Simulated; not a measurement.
# Preparing ThSiO4 (I4_1/amd) as a host crystal, part 2 of 2

Before any defect goes in: ThSiO4 (I4_1/amd) at rest, and how it screens a charge.

Plane-wave PAW DFT, PBEsol; relaxation of the host's cell and atoms (the session's first sound run).

So far: Set-up; Host cell relaxation. The relaxed cell has a = 7.130, c = 6.302 Å (conventional setting).

### 3. Dielectric tensors of the host

The response to a uniform electric field gives the electronic dielectric tensor.

This step: plane-wave PAW DFPT, PBEsol; dielectric tensors, Born charges and zone-centre modes of the host.

Contents of eps/input.yaml:

```yaml
crystal:
  lattice:
    - [-3.5648774365, 3.5648774365, 3.1508029201]
    - [3.5648774365, -3.5648774365, 3.1508029201]
    - [3.5648774365, 3.5648774365, -3.1508029201]
  atoms:
    - { symbol: Th, position: [0.5, 0.5, 0.0] }
    - { symbol: Th, position: [0.25, 0.75, 0.5] }
    - { symbol: Si, position: [0.0, 0.0, 0.0] }
    - { symbol: Si, position: [0.75, 0.25, 0.5] }
    - { symbol: O, position: [0.1669104867, 0.3441408741, 0.1772303875] }
    - { symbol: O, position: [0.7396800992, 0.4169104867, 0.3227696125] }
    - { symbol: O, position: [0.0941408741, 0.4169104867, 0.6772303875] }
    - { symbol: O, position: [0.1669104867, 0.9896800992, 0.8227696125] }
    - { symbol: O, position: [0.6558591259, 0.8330895133, 0.8227696125] }
    - { symbol: O, position: [0.5830895133, 0.2603199008, 0.6772303875] }
    - { symbol: O, position: [0.5830895133, 0.9058591259, 0.3227696125] }
    - { symbol: O, position: [0.0103199008, 0.8330895133, 0.1772303875] }
basis:
  ecutwfc: 420
hamiltonian:
  xc: pbesol
kpoints:
  mp_grid: { grid: [5, 5, 5] }
scf:
  occupations: { method: fixed }
  max_iter: 100
phonons:
  method: dfpt
  dielectric: true
  rigid_motions: translations
```

Launch:

```sh
dft run input.yaml --threads 4 --pin off --max-ram 7536MiB --backend cpu --events-out ev --progress --plain --runs-dir out
```

Numbers of over 12 decimals in the logs are rounded to 6 here.

Output:

```text
[...]
Crystal: 12 atoms, lattice volume = 160.166 Å³
Basis set: ecut = 420 eV, 3111 PW (Γ), exchange–correlation on 80×80×80 points (8 copies of the dense FFT grid, shifted against one another)
Bands: 52, of which v1, the nominal top of the filled ones, is band 40 counted from 1 (39 counted from 0)
Symmetry: 16 space group operations
k-points: 63 of 125 (irreducible under 1 space group operation, time reversal used)
[...]
SCF iter   1: F=—  HF=-31862.572454 eV  |F-HF|=—  |Δ(HF+E_count)|=         —  Δρ=1.44e-2  dr2=2.81e-1  ethr=1.77e-3  ⟨swp⟩=5.2  Hψ=11742  notcnv=0  defer=573
[...]
SCF iter   9: F=-31862.507044 eV  HF=-31862.507044 eV  |F-HF|=2.18e-11  |Δ(HF+E_count)|=  3.71e-10  Δρ=8.56e-8  dr2=1.10e-11  ethr=1.00e-12  ⟨swp⟩=16.4  Hψ=23356  notcnv=0
SCF 1 converged in 9 iterations: F = -31862.507044 eV  dr2 = 1.10e-11
[...]
NSCF: frozen V_eff on 9 k-points
DFPT response loops at Γ: preconditioner auto → none (the input reference at scf.mixing.eps_inf says where Resta's filter doesn't serve); β = 0.50; Broyden in place of MSR1
SCF converged after 9 iterations
Free energy (F): -31862.507044 eV
[...]
Internal energy: -31862.507044 eV  (E = F + TS)
E sigma→0 (E₀):  -31862.507044 eV
Fermi energy:    7.625413 eV
[...]
--- Band table (eV; the first three rows and the last of 63) ---
[...]
[... further k-points left out ...]
--- Phonons (Γ-DFPT): 7 representative perturbations + reference, on 63 of 125 k-points (Σ response iterations 28) ---
  k mesh reduced under 1 symmetry operation, with k and −k counted as one. Each operation leaves every solved perturbation unchanged. A smaller set is not considered because the run solves the response to a homogeneous field
  ASR residual: 4.902e-5 → 0.000e0 eV/Å²; symmetrization residual: 1.836e-5 eV/Å²
  ASR residual per site (eV/Å²): 4.67e-5 4.67e-5 4.90e-5 4.90e-5 1.16e-5 1.16e-5 1.16e-5 1.16e-5 1.16e-5 1.16e-5 1.16e-5 1.16e-5
  Γ frequencies (cm⁻¹): 0.00 0.00 0.00 120.10 120.19 124.59 124.59 186.93 186.93 193.95 193.95 203.28 249.21 271.28 281.47 281.47 299.39 304.15 304.15 347.80 418.36 422.04 422.04 488.42 488.42 525.11 539.90 563.19 810.03 810.03 837.40 837.40 858.26 866.50 [...]
  ε∞ (high-frequency dielectric tensor):
        3.704422     0.000000     0.000000
        0.000000     3.704422     0.000000
        0.000000     0.000000     3.932686
  ε⁰ (static dielectric tensor: ions relaxed, cell fixed):
       13.468036     0.000000    -0.000000
        0.000000    13.468036     0.000000
       -0.000000     0.000000    11.972823
  ε⁰ − ε∞ (ionic part):
        9.763614     0.000000    -0.000000
        0.000000     9.763614     0.000000
       -0.000000     0.000000     8.040137
  softest optical mode at Γ: 120.10 cm⁻¹; the repairs (sum rule, projections) moved no ω² at Γ by more than (3.44 cm⁻¹)²
  Born effective charges Z* (e; rows j = field, columns β = displacement):
    site 0:
         5.56140    0.00000   -0.00000
         0.00000    5.56140   -0.00000
         0.00000    0.00000    5.35058
    site 1:
         5.56140    0.00000    0.00000
         0.00000    5.56140   -0.00000
         0.00000    0.00000    5.35058
    site 2:
         3.14358    0.00000    0.00000
         0.00000    3.14358    0.00000
        -0.00000    0.00000    4.31551
    site 3:
         3.14358    0.00000   -0.00000
         0.00000    3.14358   -0.00000
         0.00000   -0.00000    4.31551
    site 4:
        -3.29283   -0.00000   -0.28464
         0.00000   -1.05966    0.00000
        -0.27962    0.00000   -2.41652
    site 5:
        -1.05966    0.00000    0.00000
        -0.00000   -3.29283    0.28464
         0.00000    0.27962   -2.41652
    site 6:
        -1.05966    0.00000    0.00000
        -0.00000   -3.29283   -0.28464
         0.00000   -0.27962   -2.41652
    site 7:
        -3.29283   -0.00000    0.28464
         0.00000   -1.05966    0.00000
         0.27962   -0.00000   -2.41652
    site 8:
        -1.05966    0.00000    0.00000
         0.00000   -3.29283   -0.28464
        -0.00000   -0.27962   -2.41652
    site 9:
        -3.29283    0.00000    0.28464
         0.00000   -1.05966    0.00000
         0.27962   -0.00000   -2.41652
    site 10:
        -3.29283    0.00000   -0.28464
         0.00000   -1.05966    0.00000
        -0.27962   -0.00000   -2.41652
    site 11:
        -1.05966    0.00000    0.00000
         0.00000   -3.29283    0.28464
        -0.00000    0.27962   -2.41652
  Z* charge neutrality: 6.030e-6 e pre-enforcement
  k-mesh period / interband length: 31.5 Å / 1.27 Å = 24.76 at k = (0.0000, 0.0000, 0.0000), direct gap 5.073 eV — 14 or more, which is no proof of convergence
  optical modes at Γ without the LO–TO term, one row a degenerate level:
      ω (cm⁻¹)  modes    IR ((D/Å)²/amu)
        120.10      1             0.0000
        120.19      1             0.0000
        124.59      2             0.0000
        186.93      2             0.0000
        193.95      2            40.9123
        203.28      1             0.0000
        249.21      1             0.0000
        271.28      1            36.4086
        281.47      2             0.0000
        299.39      1             0.0000
        304.15      2            13.6781
        347.80      1             0.0000
        418.36      1             0.0000
        422.04      2             8.3405
        488.42      2             0.0000
        525.11      1             0.0000
        539.90      1            10.5915
        563.19      1             0.0000
        810.03      2           120.8126
        837.40      2             0.0000
        858.26      1             0.0000
        866.50      1             0.0000
        889.77      1            57.5581
        901.63      1             0.0000
  optical modes at Γ + LO–TO along q̂ = [1.0000, 0.0000, 0.0000]:
      ω (cm⁻¹)  modes    IR ((D/Å)²/amu)
        120.10      1             0.0000
        120.19      1             0.0000
        124.59      2             0.0000
        186.93      2             0.0000
        193.95      1            20.4561
        203.28      1             0.0000
        249.21      1             0.0000
        259.39      1             2.2427
        271.28      1            36.4086
        281.47      2             0.0000
        299.39      1             0.0000
        304.15      1             6.8390
        347.80      1             0.0000
        350.32      1             6.5101
        418.36      1             0.0000
        422.04      1             4.1702
        444.26      1             5.9717
        488.42      2             0.0000
        525.11      1             0.0000
        539.90      1            10.5915
        563.19      1             0.0000
        810.03      1            60.4063
        837.40      2             0.0000
        858.26      1             0.0000
        866.50      1             0.0000
        889.77      1            57.5581
        901.63      1             0.0000
        952.51      1            77.1471
  optical modes at Γ + LO–TO along q̂ = [0.0000, 1.0000, 0.0000]:
      ω (cm⁻¹)  modes    IR ((D/Å)²/amu)
        120.10      1             0.0000
        120.19      1             0.0000
        124.59      2             0.0000
        186.93      2             0.0000
        193.95      1            20.4561
        203.28      1             0.0000
        249.21      1             0.0000
        259.39      1             2.2427
        271.28      1            36.4086
        281.47      2             0.0000
        299.39      1             0.0000
        304.15      1             6.8390
        347.80      1             0.0000
        350.32      1             6.5101
        418.36      1             0.0000
        422.04      1             4.1702
        444.26      1             5.9717
        488.42      2             0.0000
        525.11      1             0.0000
        539.90      1            10.5915
        563.19      1             0.0000
        810.03      1            60.4063
        837.40      2             0.0000
        858.26      1             0.0000
        866.50      1             0.0000
        889.77      1            57.5581
        901.63      1             0.0000
        952.51      1            77.1471
  optical modes at Γ + LO–TO along q̂ = [0.0000, 0.0000, 1.0000]:
      ω (cm⁻¹)  modes    IR ((D/Å)²/amu)
        120.10      1             0.0000
        120.19      1             0.0000
        124.59      2             0.0000
        186.93      2             0.0000
        193.95      2            40.9123
        203.28      1             0.0000
        249.21      1             0.0000
        281.47      2             0.0000
        299.39      1             0.0000
        304.15      2            13.6781
        347.80      1             0.0000
        390.48      1            13.3357
        418.36      1             0.0000
        422.04      2             8.3405
        488.42      2             0.0000
        525.11      1             0.0000
        563.19      1             0.0000
        574.14      1            10.7597
        810.03      2           120.8126
        837.40      2             0.0000
        858.26      1             0.0000
        866.50      1             0.0000
        901.63      1             0.0000
       1014.26      1            80.4628
```

Run time: 3.2 min. Hardware: 4 threads of Arm Neoverse V2, shared host; peak memory 2.7 GiB.

Electronic dielectric tensor:

```
3.70 0.00 0.00
0.00 3.70 0.00
0.00 0.00 3.93
```

Static dielectric tensor:

```
13.47  0.00  0.00
 0.00 13.47  0.00
 0.00  0.00 11.97
```

The principal values of the electronic dielectric tensor are 3.70, 3.70 and 3.93. The principal values of the static dielectric tensor are 11.97, 13.47 and 13.47.

### 4. What came out

- primitive cell vectors, lengths: 5.945, 5.945, 5.945 Å
- electronic dielectric constant: principal values (3.70, 3.70, 3.93)
- static dielectric constant: principal values (11.97, 13.47, 13.47)
- gap on the k-mesh of the response run (PBEsol): 4.99 eV

What this shows: From the first step to the last the energy fell by 0.027 eV, across changes of basis, and the largest move was 0.012 Å (O9 and 7 other atoms alike). The k-mesh can miss the band edges, so this gap is an upper bound at this level. All at zero temperature.

[Logs are printed without paths, hosts, clocks, repeated set-up lines and the standing remarks that a program may print on its own settings, such as how far it seeks lower states.]

[Hosts, paths, dates, database ids (printed as entryN), source tags and the programs' standing remarks are cut or masked in the printed files.]

[Runs of the host that timed out are not shown.]

[For some hosts the program warned that the k-mesh of the response run may be too coarse for force constants and the static dielectric constant; such warnings are not always shown.]
